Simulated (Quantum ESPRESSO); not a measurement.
The O K edge of atom 5 in LiTi2O4 (Fd-3m), with 3 Ti at 1.98 Å and 1 Li at 2.03 Å (distorted tetrahedral, site symmetry 3m), was computed in 2 ways: excited-electron core hole (neutral cell) and no core hole. Program and functional: Quantum ESPRESSO XSpectra, PBEsol, Lorentzian half width 0.3 eV up to 4 eV, rising linearly to 2.5 eV at 25 eV; cells of 14 atoms.

Each run is counted from its own lowest empty level or Fermi level and scaled to a mean of 1 over its first 20 eV.

```tsv
E (eV)	run 1	run 2
-2.00	0.06	0.06
-1.25	0.09	0.10
-0.50	0.20	0.27
0.25	0.81	1.41
1.00	1.87	1.31
1.75	0.78	0.48
2.50	0.46	0.81
3.25	1.44	2.56
4.00	2.52	0.84
4.75	0.68	0.73
5.50	0.69	1.17
6.25	1.13	1.25
7.00	1.13	0.67
7.75	0.65	0.71
8.50	0.68	0.97
9.25	0.85	1.14
10.00	1.00	1.35
10.75	1.17	1.29
11.50	1.15	1.16
12.25	1.12	1.04
13.00	1.05	0.95
13.75	0.97	0.92
14.50	0.95	0.94
15.25	0.95	0.92
16.00	0.93	0.86
16.75	0.88	0.80
17.50	0.82	0.76
18.25	0.78	0.73
19.00	0.74	0.68
19.75	0.68	0.62
20.50	0.61	0.58
21.25	0.56	0.56
22.00	0.54	0.58
22.75	0.54	0.61
23.50	0.56	0.64
24.25	0.57	0.66
25.00	0.58	0.68
25.75	0.59	0.69
26.50	0.59	0.70
27.25	0.60	0.70
28.00	0.59	0.70
28.75	0.60	0.71
29.50	0.60	0.72
30.25	0.62	0.74
31.00	0.63	0.75
31.75	0.65	0.77
```

Question: Which run is which?

Run 1: no core hole (area from −2 to 6 eV 7.3, main maxima 0.9 eV (1.92), 3.9 eV (2.90), 6.7 eV (1.32) and 11.0 eV (1.17)). Run 2: excited-electron core hole (neutral cell) (area from −2 to 6 eV 7.4, main maxima 0.4 eV (1.58), 3.3 eV (2.60), 6.0 eV (1.40) and 10.2 eV (1.36)). With each curve scaled to its own mean, the area from −2 to 6 eV with the hole is 7.4 against 7.3, and the centre of weight from −1 to 20 eV moves by -0.1 eV (first and strongest maxima below 20 eV: 0.9 eV (1.92), 3.9 eV (2.90) and 6.7 eV (1.32) without the hole, 0.4 eV (1.58), 3.3 eV (2.60) and 6.0 eV (1.40) with it); the shape changes all the same, by 37 % r.m.s.

Wall times in the study that this comes from, which may hold more runs than are used here (PBEsol, LiTi2O4, 14 atoms, cutoff 52 Ry), on shared hosts:

| program | run | k-mesh | core hole | hardware | wall time |
| --- | --- | --- | --- | --- | --- |
| Quantum ESPRESSO's pw.x | SCF | 6×6×6 | – | 4 MPI ranks of Intel Xeon 6975P-C (Granite Rapids) | 1.9 min |
| Quantum ESPRESSO's xspectra.x | a stored spectrum broadened anew | 6×6×6 | – | 1 thread of Intel Xeon 6975P-C (Granite Rapids) | 2.9 s |
| Quantum ESPRESSO's pw.x | SCF | 5×5×5 | XCH | 4 MPI ranks of Intel Xeon 6975P-C (Granite Rapids) | 82 s |
| Quantum ESPRESSO's xspectra.x | a stored spectrum broadened anew | 6×6×6 | XCH | 1 thread of Intel Xeon 6975P-C (Granite Rapids) | 2.9 s |

Each time is that of one step. Some steps read the files of earlier runs, which need not all be listed here.

[Banner, clock and machine lines of the logs are left out without a mark of their own.]

[Logs are printed without paths, hosts, clocks, repeated set-up lines and the standing remarks that a program may print on its own settings, such as how far it seeks lower states.]

[Hosts, paths, dates, database ids (printed as entryN), source tags and the programs' standing remarks are cut or masked in the printed files.]

[Lists of maxima count a maximum above −3 eV only where it reaches 4 % of the highest in the window and stands out from its surroundings by 2 % of it (1.5 % where it reaches 55 %); shoulders and weaker maxima are passed over, and of the rest the first, up to two pre-edge ones and the few strongest are named.]

[This study's Quantum ESPRESSO runs used version 7.5.]
